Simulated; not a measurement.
## LiBr (Fm-3m):H_i (+1), local modes and isotope shifts

Aim: the vibrational modes that H_i brings to LiBr (Fm-3m) at charge +1. Model: a cell of 64 host atoms with 1 H put in, relaxed beforehand.

Main program and level: unnamed code; plane-wave PAW DFT, PBE; finite-displacement force constants among the atoms nearest to a defect, the others at rest.

## (1) Starting point

The cell holds 65 atoms: 32 Li, 32 Br and 1 H. Its edges and angles: a = 11.018 Å, b = 11.018 Å, c = 11.018 Å, α = 90.0°, β = 90.0°, γ = 90.0°. It derives from LiBr (space group Fm-3m). Nearest the centre at fractional (0.375, 0.500, 0.500): Br31 at 1.22 Å, H65 at 1.36 Å, Li57 at 1.69 Å, Br46 at 2.84 Å, Br61 at 3.08 Å, Br53 at 3.09 Å, Br62 at 3.11 Å, Li27 at 3.19 Å. The cell carries charge +1.

The cell's shortest repeat is 11.0 Å.

## (2) Vibrational modes, charge +1

Forces under small displacements give the force constants. A mode that lives on the defect needs only the atoms around it, at up to six displacements each.

The 5 atoms nearest to the defect's light atom are displaced in turn, the others stay at rest.

File phon.qp1/input.yaml:

```yaml
crystal:
  lattice:
    - [11.01776089, 0.0, 0.0]
    - [0.0, 11.01776089, 0.0]
    - [0.0, 0.0, 11.01776089]
  atoms:
    - { symbol: Li, position: [-0.00119988467, -0.00014671294, -3.554697e-05] }
    - { symbol: Li, position: [-0.00103273369, 0.25058647032, 0.24562687666] }
    - { symbol: Li, position: [0.24959395943, 4.07929e-06, 0.24559656155] }
    - { symbol: Li, position: [0.24715342338, 0.24817457821, -0.00015961273] }
    - { symbol: Br, position: [-0.00012304546, 0.00087579114, 0.25183272026] }
    - { symbol: Br, position: [-0.00117382024, 0.25114445989, -3.720984e-05] }
    - { symbol: Br, position: [0.25018503609, -7.668966e-05, -4.022242e-05] }
    - { symbol: Br, position: [0.24902681504, 0.25011649539, 0.25017742227] }
    - { symbol: Li, position: [-0.00500558366, -0.00413779359, 0.4999714002] }
    - { symbol: Li, position: [-0.00096818602, 0.25059035452, 0.75428570387] }
    - { symbol: Li, position: [0.24959560699, 8.510386e-05, 0.7542965772] }
    - { symbol: Li, position: [0.22498483112, 0.22565540059, 0.49970943916] }
    - { symbol: Br, position: [-0.00012656782, 0.00087661548, 0.74808574685] }
    - { symbol: Br, position: [-0.0015700953, 0.2516003873, 0.49995761062] }
    - { symbol: Br, position: [0.25067193818, -0.00077185261, 0.49995718651] }
    - { symbol: Br, position: [0.24902583602, 0.25012188051, 0.74971235874] }
    - { symbol: Li, position: [-0.00025318689, 0.50178436484, -4.266367e-05] }
    - { symbol: Li, position: [0.00079598575, 0.75092659602, 0.24833514965] }
    - { symbol: Li, position: [0.25102494668, 0.50069777429, 0.23803137884] }
    - { symbol: Li, position: [0.24993879276, 0.75198253726, -3.829847e-05] }
    - { symbol: Br, position: [0.00304226376, 0.50030111025, 0.25298708523] }
    - { symbol: Br, position: [0.00110980288, 0.75062172093, -3.432657e-05] }
    - { symbol: Br, position: [0.25090487024, 0.50083201101, -3.575629e-05] }
    - { symbol: Br, position: [0.25142781124, 0.7486819469, 0.252987365] }
    - { symbol: Li, position: [-0.01446772177, 0.50105620933, 0.4999884029] }
    - { symbol: Li, position: [0.0008012722, 0.75092284954, 0.75160318559] }
    - { symbol: Li, position: [0.25102283783, 0.50072161322, 0.7619201872] }
    - { symbol: Li, position: [0.25065292263, 0.76620629966, 0.49998015872] }
    - { symbol: Br, position: [0.00303393803, 0.50030415708, 0.74693371772] }
    - { symbol: Br, position: [0.004943402, 0.74678493319, 0.49995503643] }
    - { symbol: Br, position: [0.26496752524, 0.48675855819, 0.49996768197] }
    - { symbol: Br, position: [0.25142818062, 0.74869564966, 0.74692914275] }
    - { symbol: Li, position: [0.5007787562, 0.00084437819, -6.021672e-05] }
    - { symbol: Li, position: [0.49956632357, 0.25214025865, 0.23815852669] }
    - { symbol: Li, position: [0.74993859356, 0.00179805689, 0.2483857445] }
    - { symbol: Li, position: [0.7508837657, 0.25093757996, -4.601481e-05] }
    - { symbol: Br, position: [0.49929725709, 0.00414344237, 0.25313297137] }
    - { symbol: Br, position: [0.49979243822, 0.2519393247, -4.681414e-05] }
    - { symbol: Br, position: [0.74953645065, 0.00218582001, -3.200925e-05] }
    - { symbol: Br, position: [0.74758231698, 0.25243098018, 0.2531326813] }
    - { symbol: Li, position: [0.50021376094, -0.01368734779, 0.49996954031] }
    - { symbol: Li, position: [0.49956635547, 0.25217147753, 0.76174389471] }
    - { symbol: Li, position: [0.74993019033, 0.00180172244, 0.75155484413] }
    - { symbol: Li, position: [0.76542189911, 0.25151968131, 0.49997447015] }
    - { symbol: Br, position: [0.49929529671, 0.00413875554, 0.74677772122] }
    - { symbol: Br, position: [0.48509374596, 0.26663752296, 0.49996937976] }
    - { symbol: Br, position: [0.74586623738, 0.00586541372, 0.49995680946] }
    - { symbol: Br, position: [0.74759253731, 0.25243475663, 0.74677976688] }
    - { symbol: Li, position: [0.50355986527, 0.50457110351, -0.00023646083] }
    - { symbol: Li, position: [0.50113516449, 0.75276352588, 0.24562174235] }
    - { symbol: Li, position: [0.75174385574, 0.50213956559, 0.24558671927] }
    - { symbol: Li, position: [0.75186689044, 0.75291539998, -3.713653e-05] }
    - { symbol: Br, position: [0.50161737098, 0.50270881931, 0.25017193063] }
    - { symbol: Br, position: [0.50058077951, 0.75290481712, -3.677613e-05] }
    - { symbol: Br, position: [0.75180398676, 0.50153682189, -4.213396e-05] }
    - { symbol: Br, position: [0.7508555571, 0.7518557729, 0.25183687229] }
    - { symbol: Li, position: [0.52608501297, 0.52675570389, 0.49953751808] }
    - { symbol: Li, position: [0.50113767016, 0.7526749282, 0.75427203468] }
    - { symbol: Li, position: [0.75162804964, 0.50214021351, 0.75428277022] }
    - { symbol: Li, position: [0.75585523091, 0.75674097646, 0.49996893836] }
    - { symbol: Br, position: [0.50160547325, 0.50270654928, 0.74970277077] }
    - { symbol: Br, position: [0.50012745522, 0.75330441031, 0.49995743403] }
    - { symbol: Br, position: [0.75250598348, 0.50106054867, 0.49995680371] }
    - { symbol: Br, position: [0.75085210487, 0.75185628168, 0.74807834977] }
    - { symbol: H, position: [0.37490143019, 0.3768268641, 0.50002838471] }
  host:
    repeats: [2, 2, 2]
    atoms:
      - { symbol: Li, position: [0.0, 0.0, 0.0] }
      - { symbol: Li, position: [0.0, 0.5, 0.5] }
      # ... 6 more atoms of the perfect host
total_charge: 1
basis:
  ecutwfc: 420
  xc_grid: 2
hamiltonian:
  xc: pbe
kpoints:
  mp_grid: { grid: [1, 1, 1] }
scf:
  occupations: { method: fermi_dirac, width: 0.01 }
  max_iter: 100
output: {}
checkpoint:
  read: "../qp1.relax_smeared.run"
  write: "../phon.qp1.run"
  compress: false
  write_wavefunctions: false
  write_every: 100000
phonons:
  supercell: [1, 1, 1]
  displaced_sites: [11, 30, 45, 56, 64]
```

Launch:

```console
$ dft run input.yaml --threads 4 --pin off --max-ram 7536MiB --backend cpu --events-out ev --progress --plain --runs-dir out
```

Numbers of over 12 decimals in the logs are rounded to 6 here.

What it wrote:

```text
[... repeated set-up lines and file paths are left out, and long positions are rounded to six places ...]
Engine: dft, x86_64-unknown-linux-gnu
Pseudopotentials: kind: paw
Pseudopotential: Li, paw, valence charge 3, recommended cutoff 420 eV (normal), Li.paw
Pseudopotential: Br, paw, valence charge 7, recommended cutoff 420 eV (normal), Br.paw
Pseudopotential: H, paw, valence charge 1, recommended cutoff 420 eV (normal), H.paw
Functional definition: PBE
  parameter kappa = 0.804
  parameter beta = 0.066725
  exchange = pbe_x(kappa = kappa, mu = beta*pi^2/3)
  correlation = pbe_c(beta = beta)
Crystal: 65 atoms, lattice volume = 1337.458 Å³
Basis set: ecut = 420 eV, 26001 PW (Γ), exchange–correlation on 150×150×150 points (8 copies of the dense FFT grid, shifted against one another)
Bands: 225, of which v1, the nominal top of the filled ones, is band 160 counted from 1 (159 counted from 0)
Symmetry: 1 space group operations
k-points: 1
Non-local potential: Li, projectors of the file, l = 0: 3, l = 1: 2, l = 2: 1
Non-local potential: Br, projectors of the file, l = 0: 2, l = 1: 2, l = 2: 2
Non-local potential: H, projectors of the file, l = 0: 2, l = 1: 1
PAW form: soft (Blöchl's): semilocal exchange-correlation on the pseudo side does not see the compensation charge
PAW one-centre angular grid: Li, 110 points (default); XC on 64 Gauss nodes
PAW one-centre angular grid: Br, 110 points (default); XC on 64 Gauss nodes
PAW one-centre angular grid: H, 110 points (default); XC on 64 Gauss nodes
Initial density: read from a saved state, or passed on in memory by an earlier SCF of this step, an earlier step, the calling program or the single point that the run made first
Stability of the state it starts from, as read at its close in the unpolarized treatment: not read negative (Ritz values of 1 − χ₀K, real part plus size of imaginary part, from 1.1 to 1.4, by its mixing steps under no symmetry)
Initial wavefunctions: those read from a saved state, or passed on in memory by an earlier step or the calling program
Functional: x = pbe(κ = 0.804, μ = 0.219515), c = pbe(β = 0.066725)
iter 1 solved again at ethr=5.77e-12 eV; its pass at ethr=3.10e-3 eV (dr2=1.85e-8 eV) is discarded
SCF iter   1: F=—  HF=-95728.591884 eV  |F-HF|=—  |Δ(HF+E_count)|=         —  Δρ=7.29e-7  dr2=1.80e-8  ethr=5.77e-12  ⟨swp⟩=2.0  Hψ=626  notcnv=0
preconditioner: auto → Resta (q_TF=auto, 2.150 Å⁻¹)  ε∞=2.9  [insulator: Δε(μ)=4.501 eV  Ē_g=11.787 eV  σ=0.010 eV  W_gap=1.00  n_scr=250 (ndim 8)  ℏωp=16.2 eV  f_vac=0.000  D(μ)=0.00/eV (n_scr^D=0)  ε∞_Penn≈2.9]
SCF iter   2: F=—  HF=-95728.591884 eV  |F-HF|=—  |Δ(HF+E_count)|=  3.93e-10  Δρ=4.07e-7  dr2=4.30e-9  ethr=5.62e-12  ⟨swp⟩=2.0  Hψ=245  notcnv=0
SCF iter   3: F=—  HF=-95728.591884 eV  |F-HF|=—  |Δ(HF+E_count)|=   1.32e-9  Δρ=1.30e-7  dr2=3.46e-10  ethr=1.34e-12  ⟨swp⟩=3.0  Hψ=318  notcnv=0
SCF iter   4: F=-95728.591884 eV  HF=-95728.591884 eV  |F-HF|=2.91e-11  |Δ(HF+E_count)|=  1.16e-10  Δρ=2.41e-8  dr2=8.45e-12  ethr=1.00e-12  ⟨swp⟩=5.0  Hψ=678  notcnv=0
SCF 1 converged in 4 iterations: F = -95728.591884 eV  dr2 = 8.45e-12
[...]
SCF 2 converged in 8 iterations: F = -95728.591875 eV  dr2 = 1.84e-12
[...]
SCF 3 converged in 12 iterations: F = -95728.591880 eV  dr2 = 9.97e-13
[...]
SCF 4 converged in 8 iterations: F = -95728.591877 eV  dr2 = 1.55e-12
[...]
SCF 5 converged in 12 iterations: F = -95728.591878 eV  dr2 = 1.84e-13
[...]
SCF 6 converged in 8 iterations: F = -95728.591884 eV  dr2 = 2.33e-12
[...]
SCF 7 converged in 12 iterations: F = -95728.591881 eV  dr2 = 1.05e-12
[...]
SCF 8 converged in 7 iterations: F = -95728.591870 eV  dr2 = 4.38e-12
[...]
SCF 9 converged in 12 iterations: F = -95728.591869 eV  dr2 = 4.57e-13
[...]
SCF 10 converged in 7 iterations: F = -95728.591869 eV  dr2 = 4.14e-12
[...]
SCF 11 converged in 12 iterations: F = -95728.591870 eV  dr2 = 2.06e-12
[...]
SCF 12 converged in 8 iterations: F = -95728.591878 eV  dr2 = 2.44e-12
[...]
SCF 13 converged in 11 iterations: F = -95728.591879 eV  dr2 = 4.92e-12
[...]
SCF 14 converged in 7 iterations: F = -95728.591879 eV  dr2 = 5.23e-12
[...]
SCF 27 converged in 11 iterations: F = -95728.591878 eV  dr2 = 5.81e-12
[...]
SCF 28 converged in 8 iterations: F = -95728.591880 eV  dr2 = 1.29e-12
[...]
SCF 29 converged in 12 iterations: F = -95728.591876 eV  dr2 = 3.63e-13
[...]
SCF 30 converged in 8 iterations: F = -95728.591885 eV  dr2 = 2.32e-12
[...]
SCF 31 converged in 12 iterations: F = -95728.591880 eV  dr2 = 9.05e-13
SCF converged after 4 iterations
Free energy (F): -95728.591884 eV
Harris-Foulkes:  -95728.591884 eV  (|F-HF|=2.91e-11)
Internal energy: -95728.591884 eV  (E = F + TS)
E sigma→0 (E₀):  -95728.591884 eV
Fermi energy:    4.293441 eV
--- Per-component energies (eV) ---
  E_band       = -3279.681107
  E_kinetic    = 4986.129551
  E_local      = -10054.369048  (includes V_loc(G=0)·N_el)
  E_nonlocal   = 1187.380372
  E_hartree    = 2584.016715
  E_xc         = -8831.507345
  E_vxc        = -3787.749834  (∫ρ·V_xc dr)
  E_paw        = -72564.162657  (= ΣΔE_a)
  E_vpaw       = -779.104913  (= ΣTr[D̂ρ^β])
  E_aug_tail   = -0.000637  (compensation charges beyond the density's cutoff)
  E_ewald      = -13036.078835
  E_smearing   = -0.000000  (= −TS)
  E_closure    = -0.000000  (closes the sum)
  E_deformation_potential = 10.544960  (in the stress; not in F)
  Σ components = -95728.591884   (vs F -95728.591884, Δ=0.00e0)
--- Forces (eV/Å), atoms counted from 1 ---
  atom   1  Li    -0.00019420    -0.00024826    -0.00004729
  atom   2  Li     0.00000360    -0.00020168    -0.00043432
  [... 16 atoms left out ...]
  atom  19  Li     0.00016745    -0.00015167     0.00005166
  [... 7 atoms left out ...]
  atom  27  Li     0.00017591    -0.00027154    -0.00058282
  atom  28  Li     0.00001142     0.00042440    -0.00009570
  [... 2 atoms left out ...]
  atom  31  Br     0.00025280    -0.00019475    -0.00009247
  [... 14 atoms left out ...]
  atom  46  Br     0.00061527    -0.00059409    -0.00007693
  [... 6 atoms left out ...]
  atom  53  Br     0.00004524     0.00006195     0.00072809
  [... 3 atoms left out ...]
  atom  57  Li     0.00002455     0.00077321     0.00085113
  [... 3 atoms left out ...]
  atom  61  Br     0.00013941     0.00015386    -0.00063356
  atom  62  Br    -0.00014298    -0.00013282    -0.00010700
  [... 2 atoms left out ...]
  atom  65  H      0.00132099    -0.00122963    -0.00024119
  max |Σ_I F_I| component: 8.17e-5 eV/Å
--- Band table (eV) ---
  k-point 0: bands = ["-42.4672", "-42.4672", "-42.4253", "-42.4252", [... 217 left out ...] "10.7429", "10.7904", "10.7962", "10.8145"]
--- Phonons: 30 displaced members + reference (amplitude 0.0025 Å, Σ member SCF iterations 291) ---
  symmetry images taken by strict's conditions (phonons.symmetry_images: auto; settled by no image being taken that strict refuses)
  force constants formed among 5 of 65 sites (Li 11, Br 30, Br 45, Li 56, H 64); the other 60 at rest. The modes move the named sites alone.
  the frequencies, the zero-point energy and the sums are of the block with the acoustic sum rule laid on its rows. Row sums over every site: 1.4e-3 eV/Å² at the most
  transpose residual: 4.0e-5 eV/Å²
  largest component of a force at the reference: 1.3e-3 eV/Å on a named site, 1.2e-3 eV/Å on a site at rest
  frequencies among the named sites at Γ of the cell (cm⁻¹): 47.38 71.78 72.76 73.40 78.39 138.18 140.41 200.44 254.71 263.13 279.32 290.87 634.10 788.00 920.68
  unstable modes among the named sites: 0
  frequencies as built, with no sum rule (cm⁻¹): 47.39 71.79 72.78 73.40 78.39 137.99 140.22 200.45 254.71 263.12 279.31 290.86 634.11 788.01 920.68
  zero-point energy: 0.263686 eV/cell   skipped modes (ω ≤ 0): 0
  not written: the harmonic force-constant file, the file of eigenvectors (these modes' are written with the force constants), the density of states and the dispersion, which are of every site
```

Run time: 97 s. Hardware: 4 threads of Intel Xeon 6975P-C (Granite Rapids), shared host; peak memory 1.4 GiB.

Frequencies (cm⁻¹): 47, 72, 73, 73, 78, 138, 140, 200, 255, 263, 279, 291, 634, 788, 921.

The highest modes, neighbours within 0.3 cm⁻¹ together, with the atoms that hold the largest share of the mass-weighted motion:

| mode (cm⁻¹) | modes | mostly on | share |
| --- | --- | --- | --- |
| 921 | 1 | H65 | 0.97 |
| 788 | 1 | H65 | 0.98 |
| 634 | 1 | H65 | 0.99 |
| 291 | 1 | 2 Li atoms | 1.00 |
| 279 | 1 | 2 Li atoms | 1.00 |
| 263 | 1 | 2 Li atoms | 0.98 |
| 255 | 1 | 2 Li atoms | 0.98 |
| 200 | 1 | 2 Br atoms | 1.00 |
| 140 | 1 | 2 Li atoms | 1.00 |
| 138 | 1 | 2 Li atoms | 1.00 |
| 78 | 1 | 2 Br atoms | 0.99 |
| 73 | 1 | 2 Br atoms | 1.00 |

Displacements in the mode at 921 cm⁻¹, the longest set to 1:

| atom | x | y | z |
| --- | --- | --- | --- |
| H65 | -0.71 | 0.71 | 0.00 |
| Li12 | -0.03 | 0.03 | 0.00 |
| Li57 | -0.03 | 0.03 | 0.00 |

The same force constants with one atom's mass changed (harmonic; one of equivalent atoms and modes; a selection: the three modes with most weight on each atom were tried, and rows pass where the shift fits the atom's share). 0.113 u is the muon, whose zero-point motion makes the harmonic value poor.

| atom | mass (u) | new mass (u) | mode (cm⁻¹) | with the new mass (cm⁻¹) | old over new |
| --- | --- | --- | --- | --- | --- |
| H65 | 1.008 | 0.113 | 921 | 2713 | 0.339 |
| H65 | 1.008 | 0.113 | 788 | 2334 | 0.338 |
| H65 | 1.008 | 0.113 | 634 | 1884 | 0.337 |
| H65 | 1.008 | 2.014 | 921 | 661 | 1.394 |
| H65 | 1.008 | 2.014 | 788 | 562 | 1.401 |
| H65 | 1.008 | 2.014 | 634 | 450 | 1.408 |
| H65 | 1.008 | 3.016 | 921 | 548 | 1.679 |
| H65 | 1.008 | 3.016 | 788 | 464 | 1.698 |
| H65 | 1.008 | 3.016 | 634 | 370 | 1.716 |

## (3) Results

* atoms displaced: 5
* highest modes: 921, 788, 634, 291 cm⁻¹
* highest mode lies on: H65, share 0.97

**Reading.** The highest mode among the displaced atoms lies at 921 cm⁻¹, with a share of 0.97 on H65. More than 3 % above the host's highest zone-centre mode (321 cm⁻¹, from a linear-response run of the host's unit cell, which may be at another functional or a lower cutoff, so it is good to some per cent) lie 921 cm⁻¹ (H65), 788 cm⁻¹ (H65), 634 cm⁻¹ (H65). A mode above the host's spectrum can't spread into the crystal, and holding atoms can only lower the highest mode, so that one is local unless the host has higher modes off the zone centre. In the relaxed cell the nearest neighbours of H65 are Br31 at 1.71 Å, Br46 at 1.72 Å and Li12 at 2.35 Å. Deuterium moves the 921 cm⁻¹ mode to 661 cm⁻¹, a ratio of 1.394 against √2 = 1.414 for a hydrogen on a fixed wall. Limits: harmonic modes at zero temperature, the far atoms held, one cell of 65 atoms sampled at the zone centre, and PBE's own bond lengths, which move frequencies by a few per cent.

[Logs are printed without paths, hosts, clocks, repeated set-up lines and the standing remarks that a program may print on its own settings, such as how far it seeks lower states.]

[Hosts, paths, dates, database ids (printed as entryN), source tags and the programs' standing remarks are cut or masked in the printed files.]

[For some hosts the program warned that the k-mesh of the response run may be too coarse for force constants and the static dielectric constant; such warnings are not shown here.]
